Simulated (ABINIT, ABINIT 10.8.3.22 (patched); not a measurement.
**BaTe (Fm-3m): making up for missing bands**

Wanted: gap and time of BaTe (Fm-3m) with truncated and completed band sums.

Program: ABINIT 10.8.3.22 (patched build). Level of theory: LDA and many-body steps on it, plane waves. Results are calculated unless marked as measured.

The database entry behind the starting cell differs from later determinations by our own check (about 0.2 % short), so it need not match the best structure at ambient conditions.

### Step 1. Set-up

The structure is cubic, space group Fm-3m (No. 225). Conventional cell: a = 6.986 Å, b = 6.986 Å, c = 6.986 Å, α = 90.00°, β = 90.00°, γ = 90.00°. Ba has 6 Te at 3.49 Å nearest. Te has 6 Ba at 3.49 Å nearest. Farther neighbours and most contacts between anions are not listed.

The cell and positions come from the Crystallography Open Database and are kept as given unless a step says otherwise. Spin-orbit coupling is left out unless a step names it.

### Step 2. Empty states on the mesh, 2×2×2 mesh, 83 bands

This step: ABINIT 10.8.3.22 (patched build); DFT, LDA, plane waves, norm-conserving pseudopotentials.

The sums over transitions need many empty states on a uniform mesh; this step solves for them.

The input, run.abi:

```
acell 3*1.0 Angstrom
rprim 
  -0.000000000000 3.493000000000 3.493000000000
  3.493000000000 -0.000000000000 3.493000000000
  3.493000000000 3.493000000000 -0.000000000000
ntypat 2
znucl 56 52
natom 2
typat 1 2
xred 
  0.000000000000 0.000000000000 0.000000000000
  0.500000000000 0.500000000000 0.500000000000
pp_dirpath "pseudos"
pseudos "Ba.upf, Te.upf"
ecut 34
ngkpt 2 2 2
nshiftk 1
shiftk 0 0 0
kptopt 1
chksymbreak 0
iscf -2
irdden 1
istwfk *1
nband 83
nbdbuf 6
tolwfr 1e-09
nstep 60
prtvol 0
indata_prefix "in"
outdata_prefix "out"
tmpdata_prefix "tmp"
```

The run is started by

```sh
> abinit run.abi > log
```

Numbers of over 12 decimals in the logs are rounded to 6 here.

Output:

```text
.Version 10.8.3.22 of ABINIT. v10.8.2 released Aug 2026.

 Symmetries : space group Fm -3 m (#225); Bravais cF (face-center cubic)
[... echo of the input left out ...]
== DATASET  1 ==================================================================
-   mpi_nproc: 1, omp_nthreads: -1 (-1 if OMP is not activated)

--- !DatasetInfo
iteration_state: {dtset: 1, }
dimensions: {natom: 2, nkpt: 3, mband: 83, nsppol: 1, nspinor: 1, nspden: 1, mpw: 5577, }
cutoff_energies: {ecut:  34.0, pawecutdg:  -1.0, }
[...]
1.42674    1.42674    1.42674    1.49439    1.49439    1.64038    1.64038    1.64038
   1.70760    1.76450    1.76744    1.76744    1.76744    1.77354    1.77354    1.77354
   1.79002    1.79002    1.79002
 prteigrs : prtvol=0 or 1, do not print more k-points.

== END DATASET(S) ==============================================================
================================================================================

 -outvars: echo values of variables after computation  --------
            nband          83
             nkpt           3
          spgroup         225
 [... the other variables as echoed above ...]

 Calculation completed.
```

Wall time 20 s (1 MPI rank of AMD EPYC 9R45 (Zen 5), shared host); peak memory 0.09 GiB.

Numbers from this step:

```yaml
gap: 1.423 eV
k_of_the_valence_top: 0, 0, 0
k_of_the_conduction_bottom: 0.5, 0.5, 0
least_direct_gap: 1.800 eV
k_points_computed: 3
lowest_point_of_the_top_converged_band_above_the_valence_top: 41.77 eV
```

On this mesh the gap is 1.423 eV.

The density comes from a self-consistent run that is not shown.

### Step 3. Screening, 2×2×2 mesh, 77 bands, screening to 122.5 eV

The RPA dielectric matrix is built and inverted for each q.

This step: RPA screening on LDA, plane waves, norm-conserving pseudopotentials.

run.abi, as its differences from that of step 2:

```diff
@@ -20,10 +20,11 @@
 chksymbreak 0
-iscf -2
-irdden 1
 istwfk *1
-nband 83
-nbdbuf 6
-tolwfr 1e-09
-nstep 60
-prtvol 0
+occopt 1
+irdwfk 1
+optdriver 3
+nband 77
+ecuteps 4.5
+inclvkb 2
+awtr 1
+symchi 1
 indata_prefix "in"
```

The run is started by

```sh
> abinit run.abi > log
```

Output:

```text
.Version 10.8.3.22 of ABINIT. v10.8.2 released Aug 2026.

 Symmetries : space group Fm -3 m (#225); Bravais cF (face-center cubic)
[... echo of the input left out ...]
== DATASET  1 ==================================================================
-   mpi_nproc: 1, omp_nthreads: -1 (-1 if OMP is not activated)

--- !DatasetInfo
iteration_state: {dtset: 1, }
dimensions: {natom: 2, nkpt: 3, mband: 77, nsppol: 1, nspinor: 1, nspden: 1, mpw: 5577, }
cutoff_energies: {ecut:  34.0, pawecutdg:  -1.0, }
electrons: {nelect:   2.60000000E+01, charge:   0.00000000E+00, occopt:   1.00000000E+00, tsmear:   1.00000000E-02, }

 SCREENING: Calculation of the susceptibility and dielectric matrices

 Based on a program developped by R.W. Godby, V. Olevano, G. Onida, and L. Reining.
 Incorporated in ABINIT by V. Olevano, G.-M. Rignanese, and M. Torrent.
.Using double precision arithmetic ; gwpc =  8

[... cell and pseudopotentials left out ...]
--------------------------------------------------------------------------------

 ==== K-mesh for the wavefunctions ====
 Number of points in the irreducible wedge :     3
[... list of points left out ...]
 Together with 48 symmetry operations and time-reversal symmetry
 yields     8 points in the full Brillouin Zone.

 ==== Q-mesh for the screening function ====
 Number of points in the irreducible wedge :     3
[... list of points left out ...]
 Together with 48 symmetry operations and time-reversal symmetry
 yields     8 points in the full Brillouin Zone.

 setmesh: FFT mesh size selected  =    36x   36x   36
          total number of points  =        46656

 vcoul_init : cutoff-mode = AUXILIARY_FUNCTION
 q-points for optical limit:   1
     1)      0.000010    0.000020    0.000030

- screening: taking advantage of time-reversal symmetry
- Maximum band index for partially occupied states nbvw = 13
- Remaining bands to be divided among processors   nbcw = 64
- Number of bands treated by each node ~64

 Number of electrons calculated from density =   26.0000; Expected =   26.0000
 average of density, n =  0.045201
 r_s =    1.7415
 omega_plasma =   20.5084 [eV]

 calculating chi0 at frequencies [eV] :
  1    0.000000E+00    0.000000E+00
  2    0.000000E+00    2.050837E+01

--------------------------------------------------------------------------------
  q-point number  1        q = ( 0.000000, 0.000000, 0.000000) [r.l.u.]
--------------------------------------------------------------------------------
[... chi0 elements left out ...]
 For q-point:  0.000010 0.000020 0.000030
  dielectric constant =  12.9492
  dielectric constant without local fields =  15.6053

  Average fulfillment of the sum rule on Im[epsilon] for q-point    1 :     62.11  [%]
[... wings left out ...]
  q-point number  2        q = ( 0.500000, 0.000000, 0.000000) [r.l.u.]
--------------------------------------------------------------------------------
[... chi0 elements left out ...]
  Average fulfillment of the sum rule on Im[epsilon] for q-point    2 :     70.82  [%]

 [... 1 further q-points ...]
```

Run time: 5.5 s. Hardware: 1 MPI rank; peak memory 0.27 GiB.

This step gave:

| Item | Value |
| --- | --- |
| ε∞ with local fields, on this mesh, along the program's q direction | 12.95 |
| the same without local fields | 15.61 |
| plasma frequency | 20.51 eV |
| plane waves in the screening matrix | 259 |

Local fields lower ε∞ by 17 %. On a Γ-centred mesh this coarse the value itself is usually too large, while a short band sum pulls it down.

### Step 4. 77 bands

The self-energy is evaluated for the states that the input lists, and the levels follow from it, in one-shot runs by the linearised quasiparticle equation.

This step: G0W0 on LDA, plane waves, norm-conserving pseudopotentials.

run.abi, as its differences from that of step 3:

```diff
@@ -23,8 +23,17 @@
 irdwfk 1
-optdriver 3
+optdriver 4
 nband 77
+gwcalctyp 0
+ecutsigx 34
+symsigma 1
+nkptgw 2
+kptgw 
+  0.0000000000 0.0000000000 0.0000000000
+  0.5000000000 0.5000000000 0.0000000000
+bdgw 
+  11 17
+  12 15
 ecuteps 4.5
-inclvkb 2
-awtr 1
-symchi 1
+irdscr 1
+ppmodel 1
 indata_prefix "in"
```

The run is started by

```sh
> abinit run.abi > log
```

Output:

```text
.Version 10.8.3.22 of ABINIT. v10.8.2 released Aug 2026.

 Symmetries : space group Fm -3 m (#225); Bravais cF (face-center cubic)
[... echo of the input left out ...]
== DATASET  1 ==================================================================
-   mpi_nproc: 1, omp_nthreads: -1 (-1 if OMP is not activated)

--- !DatasetInfo
iteration_state: {dtset: 1, }
dimensions: {natom: 2, nkpt: 3, mband: 77, nsppol: 1, nspinor: 1, nspden: 1, mpw: 5577, }
cutoff_energies: {ecut:  34.0, pawecutdg:  -1.0, }
electrons: {nelect:   2.60000000E+01, charge:   0.00000000E+00, occopt:   1.00000000E+00, tsmear:   1.00000000E-02, }

 SIGMA: Calculation of the GW corrections

 Based on a program developped by R.W. Godby, V. Olevano, G. Onida, and L. Reining.
 Incorporated in ABINIT by V. Olevano, G.-M. Rignanese, and M. Torrent.
.Using double precision arithmetic ; gwpc =  8

[... cell and pseudopotentials left out ...]
--------------------------------------------------------------------------------

 ==== K-mesh for the wavefunctions ====
 Number of points in the irreducible wedge :     3
[... list of points left out ...]
 Together with 48 symmetry operations and time-reversal symmetry
 yields     8 points in the full Brillouin Zone.

 ==== Q-mesh for screening function ====
 Number of points in the irreducible wedge :     3
[... list of points left out ...]
 Together with 48 symmetry operations and time-reversal symmetry
 yields     8 points in the full Brillouin Zone.

 vcoul_init : cutoff-mode = AUXILIARY_FUNCTION
 q-points for optical limit:   1
     1)      0.000010    0.000020    0.000030
 setmesh: FFT mesh size selected  =    50x   50x   50
          total number of points  =       125000

 Number of electrons calculated from density =   26.0000; Expected =   26.0000
 average of density, n =  0.045201
 r_s =    1.7415
 omega_plasma =   20.5084 [eV]

 === KS Band Gaps ===
  >>>> For spin  1
   Minimum direct gap =   1.7997 [eV], located at k-point      :   0.5000  0.5000  0.0000
   Fundamental gap    =   1.4233 [eV], Top of valence bands at :   0.0000  0.0000  0.0000
                                       Bottom of conduction at :   0.5000  0.5000  0.0000
 SIGMA fundamental parameters:
 PLASMON POLE MODEL  1
 number of plane-waves for SigmaX                 5577
 number of plane-waves for SigmaC and W            259
 number of plane-waves for wavefunctions          5577
 number of bands                                    77
 number of independent spin polarizations            1
 number of spinorial components                      1
 number of k-points in IBZ                           3
 number of q-points in IBZ                           3
 number of symmetry operations                      48
 number of k-points in BZ                            8
 number of q-points in BZ                            8
 number of frequencies for dSigma/dE                 9
 frequency step for dSigma/dE [eV]                0.25
 number of omega for Sigma on real axis              0
 max omega for Sigma on real axis  [eV]           0.00
 zcut for avoiding poles [eV]                     0.10

 EPSILON^-1 parameters (SCR file):
 dimension of the eps^-1 matrix on file            259
 dimension of the eps^-1 matrix used               259
 number of plane-waves for wavefunctions          5577
 number of bands                                    77
 number of q-points in IBZ                           3
 number of frequencies                               2
 number of real frequencies                          1
 number of imag frequencies                          1

 matrix elements of self-energy operator (all in [eV])

 Perturbative Calculation

--- !SelfEnergy_ee
iteration_state: {dtset: 1, }
kpoint     : [   0.000,    0.000,    0.000, ]
spin       : 1
KS_gap     :    2.707
QP_gap     :    3.974
Delta_QP_KS:    1.267
data: !SigmaeeData |
     Band     E0 <VxcDFT>   SigX SigC(E0)      Z dSigC/dE  Sig(E)    E-E0       E
       11   3.431 -11.873 -14.606   2.059   0.796  -0.256 -12.409  -0.536   2.895
       12   3.431 -11.873 -14.606   2.059   0.796  -0.256 -12.409  -0.536   2.895
       13   3.431 -11.873 -14.606   2.059   0.796  -0.256 -12.409  -0.536   2.895
       14   6.138  -8.610  -4.184  -3.534   0.819  -0.221  -7.879   0.731   6.868
       15   6.284  -8.721  -4.018  -3.629   0.811  -0.233  -7.850   0.872   7.155
       16   6.284  -8.721  -4.018  -3.629   0.811  -0.233  -7.850   0.872   7.155
       17   6.284  -8.721  -4.018  -3.629   0.811  -0.233  -7.850   0.872   7.155

--- !SelfEnergy_ee
iteration_state: {dtset: 1, }
kpoint     : [   0.500,    0.500,    0.000, ]
spin       : 1
KS_gap     :    1.800
QP_gap     :    3.037
Delta_QP_KS:    1.238
data: !SigmaeeData |
     Band     E0 <VxcDFT>   SigX SigC(E0)      Z dSigC/dE  Sig(E)    E-E0       E
       12   3.054 -11.568 -14.271   2.029   0.796  -0.256 -12.105  -0.537   2.517
       13   3.054 -11.568 -14.271   2.029   0.796  -0.256 -12.105  -0.537   2.517
       14   4.854  -7.880  -3.625  -3.395   0.815  -0.227  -7.179   0.701   5.555
       15   7.876 -10.586  -5.526  -3.658   0.810  -0.235  -9.451   1.135   9.012

== END DATASET(S) ==============================================================
================================================================================

 -outvars: echo values of variables after computation  --------
           etotal      0.0000000000E+00
            nband          77
             nkpt           3
          spgroup         225
 [... the other variables as echoed above ...]

 Calculation completed.
```

It took 7.8 s on 1 MPI rank; peak memory 0.3 GiB.

Numbers from this step:

```
G0W0 gap on the points computed              : 2.660 eV
starting gap on the mesh                     : 1.423 eV
k of the valence top                         : 0, 0, 0
k of the conduction bottom                   : 0.5, 0.5, 0
Z at the valence top                         : 0.796
Z at the conduction bottom                   : 0.815
least direct G0W0 gap on the computed points : 3.038 eV
```

The gap on the mesh goes from 1.42 eV to 2.66 eV, a correction of +1.24 eV.

### Step 5. Screening, 2×2×2 mesh, 21 bands, screening to 122.5 eV

This step: RPA screening on LDA, plane waves, norm-conserving pseudopotentials.

run.abi, as its differences from that of step 4:

```diff
@@ -23,17 +23,8 @@
 irdwfk 1
-optdriver 4
-nband 77
-gwcalctyp 0
-ecutsigx 34
-symsigma 1
-nkptgw 2
-kptgw 
-  0.0000000000 0.0000000000 0.0000000000
-  0.5000000000 0.5000000000 0.0000000000
-bdgw 
-  11 17
-  12 15
+optdriver 3
+nband 21
 ecuteps 4.5
-irdscr 1
-ppmodel 1
+inclvkb 2
+awtr 1
+symchi 1
 indata_prefix "in"
```

The run is started by

```sh
> abinit run.abi > log
```

Output:

```text
.Version 10.8.3.22 of ABINIT. v10.8.2 released Aug 2026.

 Symmetries : space group Fm -3 m (#225); Bravais cF (face-center cubic)
[... echo of the input left out ...]
== DATASET  1 ==================================================================
-   mpi_nproc: 1, omp_nthreads: -1 (-1 if OMP is not activated)

--- !DatasetInfo
iteration_state: {dtset: 1, }
dimensions: {natom: 2, nkpt: 3, mband: 21, nsppol: 1, nspinor: 1, nspden: 1, mpw: 5577, }
cutoff_energies: {ecut:  34.0, pawecutdg:  -1.0, }
electrons: {nelect:   2.60000000E+01, charge:   0.00000000E+00, occopt:   1.00000000E+00, tsmear:   1.00000000E-02, }

 SCREENING: Calculation of the susceptibility and dielectric matrices

 Based on a program developped by R.W. Godby, V. Olevano, G. Onida, and L. Reining.
 Incorporated in ABINIT by V. Olevano, G.-M. Rignanese, and M. Torrent.
.Using double precision arithmetic ; gwpc =  8

[... cell and pseudopotentials left out ...]
--------------------------------------------------------------------------------

 ==== K-mesh for the wavefunctions ====
 Number of points in the irreducible wedge :     3
[... list of points left out ...]
 Together with 48 symmetry operations and time-reversal symmetry
 yields     8 points in the full Brillouin Zone.

 ==== Q-mesh for the screening function ====
 Number of points in the irreducible wedge :     3
[... list of points left out ...]
 Together with 48 symmetry operations and time-reversal symmetry
 yields     8 points in the full Brillouin Zone.

 setmesh: FFT mesh size selected  =    36x   36x   36
          total number of points  =        46656

 vcoul_init : cutoff-mode = AUXILIARY_FUNCTION
 q-points for optical limit:   1
     1)      0.000010    0.000020    0.000030

- screening: taking advantage of time-reversal symmetry
- Maximum band index for partially occupied states nbvw = 13
- Remaining bands to be divided among processors   nbcw = 8
- Number of bands treated by each node ~8

 Number of electrons calculated from density =   26.0000; Expected =   26.0000
 average of density, n =  0.045201
 r_s =    1.7415
 omega_plasma =   20.5084 [eV]

 calculating chi0 at frequencies [eV] :
  1    0.000000E+00    0.000000E+00
  2    0.000000E+00    2.050837E+01

--------------------------------------------------------------------------------
  q-point number  1        q = ( 0.000000, 0.000000, 0.000000) [r.l.u.]
--------------------------------------------------------------------------------
[... chi0 elements left out ...]
 For q-point:  0.000010 0.000020 0.000030
  dielectric constant =  12.6654
  dielectric constant without local fields =  15.3718

  Average fulfillment of the sum rule on Im[epsilon] for q-point    1 :     13.84  [%]
[... wings left out ...]
  q-point number  2        q = ( 0.500000, 0.000000, 0.000000) [r.l.u.]
--------------------------------------------------------------------------------
[... chi0 elements left out ...]
  Average fulfillment of the sum rule on Im[epsilon] for q-point    2 :     26.76  [%]

 [... 1 further q-points ...]
```

Run time: 2.1 s. Hardware: 1 MPI rank; peak memory 0.17 GiB.

Numbers from this step:

```
ε∞ with local fields, on this mesh, along the program's q direction : 12.67
the same without local fields                                       : 15.37
plasma frequency                                                    : 20.51 eV
plane waves in the screening matrix                                 : 259
```

[end of part 1 of 2]

[Paths, hosts, dates, memory and timing lines, banners, echoed tables and standing remarks are left out of the program output.]

[Logs are printed without paths, hosts, clocks, repeated set-up lines and the standing remarks that a program may print on its own settings, such as how far it seeks lower states.]

[Runs of the session that timed out or met a known fault of the program may be left out.]

[Hosts, paths, dates, database ids (printed as entryN), source tags and the programs' standing remarks are cut or masked in the printed files.]

[G0W0 gaps are taken among the corrected bands and points alone; a level outside them can change the order at an edge.]

[Where the unnamed code stands beside ABINIT at settings called matched, ABINIT's density can come from a denser mesh and the files from another edition; pairs whose starting gaps differed by over 0.03 eV were left out, so agreement reads better than it is.]
